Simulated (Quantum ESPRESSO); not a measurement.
# The (110) face of bcc K (4-atom slab): surface electronic structure, part 4 of 8

Aim: the bands that angle-resolved photoemission would see on the (110) face of bcc K (4-atom slab), and the vacuum level.

Quantum ESPRESSO 7.5; DFT, PBE, plane waves, ultrasoft GBRV pseudopotentials, scalar-relativistic.

So far. Step 2 (The crystal that the slab is cut from: self-consistent …): The run ends at a pressure of -0.44 GPa. Step 4 (Projected DOS and spectra): At the Fermi level the DOS is 0.79 states/eV a cell, and on the broadened curves K 4p holds 63 % of the total there.

**5. Relaxing the atoms**

System of this step: K. The cell holds 4 atoms: 4 K. Cell: a = 4.525 Å, b = 7.389 Å, c = 24.084 Å, α = 90.0°, β = 90.0°, γ = 144.7°. It derives from K. How the cell was made: stoichiometric; both faces alike. Regions: L1, 1 atom (1 K); L2, 1 atom (1 K); L3, 1 atom (1 K); rest, 1 atom (1 K). Vacuum lies along c.

The cut or typed positions aren't at rest, and spectra shift with geometry, so the relaxation comes first. 2 atoms are held to stand for the bulk.

File relax.in:

```
&control
  calculation = 'relax'
  prefix = 'pes'
  outdir = './tmp'
  pseudo_dir = './pp'
  tprnfor = .true.
  nstep = 45
  forc_conv_thr = 0.00117
/
&system
  ibrav = 0
  nat = 4
  ntyp = 1
  ecutwfc = 40.0
  ecutrho = 200.0
  occupations = 'smearing'
  nbnd = 26
  smearing = 'fd'
  degauss = 0.00367
/
&electrons
  conv_thr = 2.4e-08
  mixing_beta = 0.3
  electron_maxstep = 120
  mixing_mode = 'local-TF'
/
&ions
/
ATOMIC_SPECIES
K 39.0983 k_pbe_v1.4.uspp.F.UPF
CELL_PARAMETERS angstrom
 4.524982735 0.000000000 0.000000000
 -6.033310313 4.266194635 0.000000000
 0.000000000 0.000000000 24.083898795
ATOMIC_POSITIONS crystal
K 1.000000000 1.000000000 0.730110143
K 1.000000000 0.500000000 0.576703381 0 0 0
K 1.000000000 1.000000000 0.423296619 0 0 0
K 1.000000000 0.500000000 0.269889857
K_POINTS automatic
12 12 1 0 0 0
```

Command:

```bash
$ OMP_NUM_THREADS=1 mpirun -n 4 pw.x -nk 4 -in relax.in > relax.out
```

What it wrote:

```text
[banner, memory and clock lines left out]
Program PWSCF v.7.5 starts

          URL

     Message from routine setup:
     using ibrav=0 with symmetry is DISCOURAGED, use correct ibrav instead

     G-vector sticks info

     bravais-lattice index     =            0
     lattice parameter (alat)  =       8.5510  a.u.
     unit-cell volume          =    3137.4801 (a.u.)^3
     number of atoms/cell      =            4
     number of atomic types    =            1
     number of electrons       =        36.00
     number of Kohn-Sham states=           26
     kinetic-energy cutoff     =      40.0000  Ry
     charge density cutoff     =     200.0000  Ry
     scf convergence threshold =      2.4E-08
     mixing beta               =       0.3000
     number of iterations used =            8  local-TF  mixing
     energy convergence thresh.=      1.0E-04
     force convergence thresh. =      1.2E-03
     Exchange-correlation=  SLA  PW   PBX  PBC
                           (   1   4   3   4   0   0   0)
     nstep                     =           45

     celldm(1)=   8.550978  celldm(2)=   0.000000  celldm(3)=   0.000000
     celldm(4)=   0.000000  celldm(5)=   0.000000  celldm(6)=   0.000000

     crystal axes: (cart. coord. in units of alat)
               a(1) = (   1.000000   0.000000   0.000000 )
               a(2) = (  -1.333333   0.942809   0.000000 )
               a(3) = (   0.000000   0.000000   5.322429 )

     reciprocal axes: (cart. coord. in units 2 pi/alat)
               b(1) = (  1.000000  1.414214 -0.000000 )
               b(2) = (  0.000000  1.060660  0.000000 )
               b(3) = (  0.000000 -0.000000  0.187884 )

     PseudoPot. # 1 for K  read from file:
     ./pp/k_pbe_v1.4.uspp.F.UPF
     Pseudo is Ultrasoft + core correction, Zval =  9.0
     Generated by new atomic code, or converted to UPF format
     Using radial grid of  841 points,  6 beta functions with:
                l(1) =   0
                l(2) =   0
                l(3) =   1
                l(4) =   1
                l(5) =   2
                l(6) =   2
     Q(r) pseudized with  6 coefficients,  rinner =    1.500   1.500   1.500
                                                       1.500   1.500

     atomic species   valence    mass     pseudopotential
     K                 9.00    39.09830     K ( 1.00)

      4 Sym. Ops., with inversion, found ( 2 have fractional translation)

   Cartesian axes

     site n.     atom                  positions (alat units)
         1        K      tau(   1) = (  -0.3333333   0.9428090   3.8859593  )
         2        K      tau(   2) = (   0.3333333   0.4714045   3.0694627  )
         3        K      tau(   3) = (  -0.3333333   0.9428090   2.2529662  )
         4        K      tau(   4) = (   0.3333333   0.4714045   1.4364696  )

     number of k points=    74  Fermi-Dirac smearing, width (Ry)=  0.0037
                       cart. coord. in units 2pi/alat
        k(    1) = (   0.0000000   0.0000000   0.0000000), wk =   0.0138889
        k(    2) = (   0.0000000   0.0883883   0.0000000), wk =   0.0277778
        k(    3) = (   0.0000000   0.1767767   0.0000000), wk =   0.0277778
        k(    4) = (   0.0000000   0.2651650   0.0000000), wk =   0.0277778
        k(    5) = (   0.0000000   0.3535534   0.0000000), wk =   0.0277778
        k(    6) = (   0.0000000   0.4419417   0.0000000), wk =   0.0277778
        k(    7) = (   0.0000000  -0.5303301   0.0000000), wk =   0.0138889
        k(    8) = (   0.0833333   0.1178511   0.0000000), wk =   0.0277778
        k(    9) = (   0.0833333   0.2062395   0.0000000), wk =   0.0277778
        k(   10) = (   0.0833333   0.2946278   0.0000000), wk =   0.0277778
        k(   11) = (   0.0833333   0.3830162   0.0000000), wk =   0.0277778
        k(   12) = (   0.0833333   0.4714045   0.0000000), wk =   0.0277778
        k(   13) = (   0.0833333   0.5597929   0.0000000), wk =   0.0277778
        k(   14) = (   0.0833333  -0.4124790   0.0000000), wk =   0.0277778
        k(   15) = (   0.0833333  -0.3240906   0.0000000), wk =   0.0277778
        k(   16) = (   0.0833333  -0.2357023   0.0000000), wk =   0.0277778
[...]
k(   67) = (   0.4166667   0.5008673   0.0000000), wk =   0.0277778
        k(   68) = (  -0.5000000  -0.7071068   0.0000000), wk =   0.0138889
        k(   69) = (  -0.5000000  -0.6187184   0.0000000), wk =   0.0277778
        k(   70) = (  -0.5000000  -0.5303301   0.0000000), wk =   0.0277778
        k(   71) = (  -0.5000000  -0.4419417   0.0000000), wk =   0.0277778
        k(   72) = (  -0.5000000  -0.3535534   0.0000000), wk =   0.0277778
        k(   73) = (  -0.5000000  -0.2651650   0.0000000), wk =   0.0277778
        k(   74) = (  -0.5000000  -1.2374369   0.0000000), wk =   0.0138889

     Dense  grid:   149973 G-vectors     FFT dimensions: (  40,  64, 216)

     Smooth grid:   107141 G-vectors     FFT dimensions: (  36,  60, 192)

     Initial potential from superposition of free atoms

     starting charge      33.9863, renormalised to      36.0000

     negative rho (up, down):  1.088E-04 0.000E+00
     Starting wfcs are   32 randomized atomic wfcs

     per-process dynamical memory:   217.7 Mb

     Self-consistent Calculation

     iteration #  1     ecut=    40.00 Ry     beta= 0.30
     Davidson diagonalization with overlap
     ethr =  1.00E-02,  avg # of iterations =  5.5

     negative rho (up, down):  3.524E-03 0.000E+00

     total energy              =    -228.19438000 Ry
     estimated scf accuracy    <       0.80629594 Ry

     iteration #  2     ecut=    40.00 Ry     beta= 0.30
     Davidson diagonalization with overlap
     ethr =  2.24E-03,  avg # of iterations =  1.2

     negative rho (up, down):  3.883E-02 0.000E+00

     total energy              =    -227.74961206 Ry
     estimated scf accuracy    <       0.60441391 Ry

     iteration #  3     ecut=    40.00 Ry     beta= 0.30
     Davidson diagonalization with overlap
     ethr =  1.68E-03,  avg # of iterations =  2.0

     negative rho (up, down):  4.032E-02 0.000E+00

     total energy              =    -227.99532911 Ry
     estimated scf accuracy    <       0.14300819 Ry

     iteration #  4     ecut=    40.00 Ry     beta= 0.30
     Davidson diagonalization with overlap
     ethr =  3.97E-04,  avg # of iterations =  5.4

     negative rho (up, down):  4.149E-02 0.000E+00

     total energy              =    -227.94202534 Ry
     estimated scf accuracy    <       0.20205882 Ry

     iteration #  5     ecut=    40.00 Ry     beta= 0.30
     Davidson diagonalization with overlap
[...]
-15.4308 -15.4307 -15.2816 -15.2507 -15.2444 -15.2383 -15.2317 -15.2316
    -1.7480  -1.3744  -0.7512   0.0408   0.9504   1.6224   2.1462   3.1384
     3.2424   3.5583

          k = 0.0000 0.0884 0.0000 ( 13413 PWs)   bands (ev):

   -31.9946 -31.9946 -31.7889 -31.7867 -15.4858 -15.4857 -15.4386 -15.4386
   -15.4323 -15.4322 -15.2810 -15.2536 -15.2433 -15.2401 -15.2336 -15.2332
    -1.6820  -1.3097  -0.6881   0.1024   0.9911   1.6729   2.1922   3.1681
     3.2630   3.4452

          k = 0.0000 0.1768 0.0000 ( 13415 PWs)   bands (ev):

   -31.9942 -31.9942 -31.7884 -31.7863 -15.4845 -15.4845 -15.4476 -15.4475
   -15.4337 -15.4337 -15.2793 -15.2609 -15.2480 -15.2428 -15.2371 -15.2350
    -1.4864  -1.1181  -0.5016   0.2837   1.1124   1.8182   2.3255   3.0599
     3.1495   3.3305

          k = 0.0000 0.2652 0.0000 ( 13428 PWs)   bands (ev):

   -31.9936 -31.9936 -31.7876 -31.7859 -15.4829 -15.4829 -15.4610 -15.4609
   -15.4345 -15.4343 -15.2790 -15.2722 -15.2582 -15.2452 -15.2381 -15.2358
    -1.1680  -0.8071  -0.2001   0.5751   1.3120   2.0045   2.4578   2.5483
     2.7678   3.0381

          k = 0.0000 0.3536 0.0000 ( 13411 PWs)   bands (ev):

   -31.9930 -31.9930 -31.7868 -31.7856 -15.4811 -15.4811 -15.4745 -15.4745
   -15.4348 -15.4348 -15.2846 -15.2840 -15.2620 -15.2486 -15.2376 -15.2364
    -0.7378  -0.3885   0.2031   0.9614   1.5848   1.7102   1.9875   2.4310
     2.5245   2.9185

          k = 0.0000 0.4419 0.0000 ( 13406 PWs)   bands (ev):

   -31.9926 -31.9926 -31.7861 -31.7854 -15.4844 -15.4844 -15.4799 -15.4799
[...]
2.5528   2.7419

          k = 0.0000-0.5303 0.0000 ( 13430 PWs)   bands (ev):

[...]
2.4112   2.4112

          k = 0.0833 0.1179 0.0000 ( 13424 PWs)   bands (ev):

[...]
3.2059   3.2878

          k = 0.0833 0.2062 0.0000 ( 13397 PWs)   bands (ev):

[...]
2.9769   3.3040

          k = 0.0833 0.2946 0.0000 ( 13411 PWs)   bands (ev):

[...]
2.7349   2.8575

          k = 0.0833 0.3830 0.0000 ( 13428 PWs)   bands (ev):

[...]
2.5513   2.9188

          k = 0.0833 0.4714 0.0000 ( 13415 PWs)   bands (ev):

[...]
2.4386   2.6883

          k = 0.0833 0.5598 0.0000 ( 13431 PWs)   bands (ev):

[...]
2.3441   2.5790

          k = 0.0833-0.4125 0.0000 ( 13417 PWs)   bands (ev):

[...]
2.7227   2.7901

          k = 0.0833-0.3241 0.0000 ( 13423 PWs)   bands (ev):

[...]
2.6953   2.9080

          k = 0.0833-0.2357 0.0000 ( 13428 PWs)   bands (ev):

[...]
k = 0.0833-0.1473 0.0000 ( 13423 PWs)   bands (ev):

[...]
k = 0.0833-0.0589 0.0000 ( 13434 PWs)   bands (ev):

[...]
k = 0.0833 0.0295 0.0000 ( 13413 PWs)   bands (ev):

[...]
k = 0.1667 0.2357 0.0000 ( 13442 PWs)   bands (ev):

[...]
k = 0.1667 0.3241 0.0000 ( 13411 PWs)   bands (ev):

[...]
k = 0.1667 0.4125 0.0000 ( 13406 PWs)   bands (ev):

[...]
k = 0.1667-0.2946 0.0000 ( 13394 PWs)   bands (ev):

[...]
k = 0.1667-0.2062 0.0000 ( 13397 PWs)   bands (ev):

[...]
k = 0.1667-0.1179 0.0000 ( 13406 PWs)   bands (ev):

[...]
k = 0.1667-0.0295 0.0000 ( 13423 PWs)   bands (ev):

[...]
k = 0.2500-0.1768 0.0000 ( 13386 PWs)   bands (ev):

[...]
k = 0.2500-0.0884 0.0000 ( 13397 PWs)   bands (ev):

[...]
k = 0.2500-0.0000 0.0000 ( 13428 PWs)   bands (ev):

[...]
k = 0.3333-0.0589 0.0000 ( 13394 PWs)   bands (ev):

[...]
k = 0.4167 0.9428 0.0000 ( 13397 PWs)   bands (ev):

[...]
k = 0.4167 1.0312 0.0000 ( 13419 PWs)   bands (ev):

[...]
k = 0.4167 0.0589 0.0000 ( 13417 PWs)   bands (ev):

[...]
k = 0.4167 0.1473 0.0000 ( 13406 PWs)   bands (ev):

[...]
k = 0.4167 0.2357 0.0000 ( 13415 PWs)   bands (ev):

[...]
k = 0.4167 0.3241 0.0000 ( 13413 PWs)   bands (ev):

[...]
k = 0.4167 0.4125 0.0000 ( 13415 PWs)   bands (ev):

[...]
k = 0.4167 0.5009 0.0000 ( 13365 PWs)   bands (ev):

[...]
2.4205   2.5050

          k =-0.5000-0.7071 0.0000 ( 13252 PWs)   bands (ev):

[...]
2.3976   3.3785

          k =-0.5000-0.6187 0.0000 ( 13313 PWs)   bands (ev):

[...]
2.3863   3.0940

          k =-0.5000-0.5303 0.0000 ( 13359 PWs)   bands (ev):

[...]
2.2829   2.9014

          k =-0.5000-0.4419 0.0000 ( 13406 PWs)   bands (ev):

[...]
2.3175   2.8622

          k =-0.5000-0.3536 0.0000 ( 13407 PWs)   bands (ev):

[...]
-15.4460 -15.4458 -15.2930 -15.2929 -15.2634 -15.2548 -15.2463 -15.2434
     0.1858   0.5072   0.9947   1.0548   1.2909   1.7197   1.8457   2.1487
     2.4217   2.8053

          k =-0.5000-0.2652 0.0000 ( 13431 PWs)   bands (ev):

   -31.9923 -31.9923 -31.7857 -31.7852 -15.4875 -15.4875 -15.4793 -15.4791
   -15.4383 -15.4383 -15.2953 -15.2950 -15.2593 -15.2535 -15.2398 -15.2396
     0.2370   0.5483   0.6580   0.9334   1.1304   1.4814   1.8211   2.0830
     2.3442   2.5790

          k =-0.5000-1.2374 0.0000 ( 13430 PWs)   bands (ev):

   -31.9924 -31.9924 -31.7856 -31.7856 -15.4881 -15.4881 -15.4795 -15.4795
   -15.4353 -15.4353 -15.2960 -15.2960 -15.2560 -15.2560 -15.2370 -15.2370
     0.3940   0.3940   0.6982   0.6982   1.2612   1.2612   1.9324   1.9324
     2.4111   2.4112

     the Fermi energy is     0.3155 ev

!    total energy              =    -227.93386401 Ry
     estimated scf accuracy    <       0.00000001 Ry
     smearing contrib. (-TS)   =      -0.00198744 Ry
     internal energy E=F+TS    =    -227.93187657 Ry

     The total energy is F=E-TS. E is the sum of the following terms:
     one-electron contribution =    -438.77697478 Ry
     hartree contribution      =     218.81190421 Ry
     xc contribution           =     -35.84422283 Ry
     ewald contribution        =      27.87741682 Ry

     convergence has been achieved in  27 iterations

     negative rho (up, down):  1.448E-08 0.000E+00

     Forces acting on atoms (cartesian axes, Ry/au):

     atom    1 type  1   force =     0.00000000    0.00000000   -0.00003266
     atom    2 type  1   force =     0.00000000    0.00000000    0.00034005
     atom    3 type  1   force =     0.00000000    0.00000000   -0.00034005
     atom    4 type  1   force =     0.00000000    0.00000000    0.00003266

     Total force =     0.000046     Total SCF correction =     0.000125
     SCF correction compared to forces is large: reduce conv_thr to get better values

     BFGS Geometry Optimization
     Energy error            =      2.1E-09 Ry
     Gradient error          =      3.3E-05 Ry/Bohr

     bfgs converged in   1 scf cycles and   0 bfgs steps
     (criteria: energy <  1.0E-04 Ry, force <  1.2E-03 Ry/Bohr)

     End of BFGS Geometry Optimization

     Final energy             =    -227.9338640111 Ry
Begin final coordinates

ATOMIC_POSITIONS (crystal)
K                1.0000000000        1.0000000000        0.7301101430
K                1.0000000000        0.5000000000        0.5767033810    0   0   0
K                1.0000000000        1.0000000000        0.4232966190    0   0   0
K                1.0000000000        0.5000000000        0.2698898570
End final coordinates

     XML data file, charge density, pseudopotentials, collected wavefunctions

                                        0.00s GPU  (    2675 calls)
```

The job ended after 4.8 min (4 MPI ranks of Intel Xeon 6975P-C (Granite Rapids), shared host; 19 min of CPU time).

Hardly anything moved in the relaxation; the energy changed by under 0.2 meV an atom.

Numbers from this step:

| Quantity | Value |
| --- | --- |
| free energy | -3101.1982 eV |
| Fermi energy | 0.3155 eV |

[end of part 4 of 8]

[Logs are printed without paths, hosts, clocks, repeated set-up lines and the standing remarks that a program may print on its own settings, such as how far it seeks lower states.]

[Hosts, paths, dates, database ids (printed as entryN), source tags and the programs' standing remarks are cut or masked in the printed files.]

[Maps of the electrostatic potential energy from the unnamed code leave out the sawtooth potential of an applied field or a dipole correction, so their vacuum need not be flat; work functions include it.]
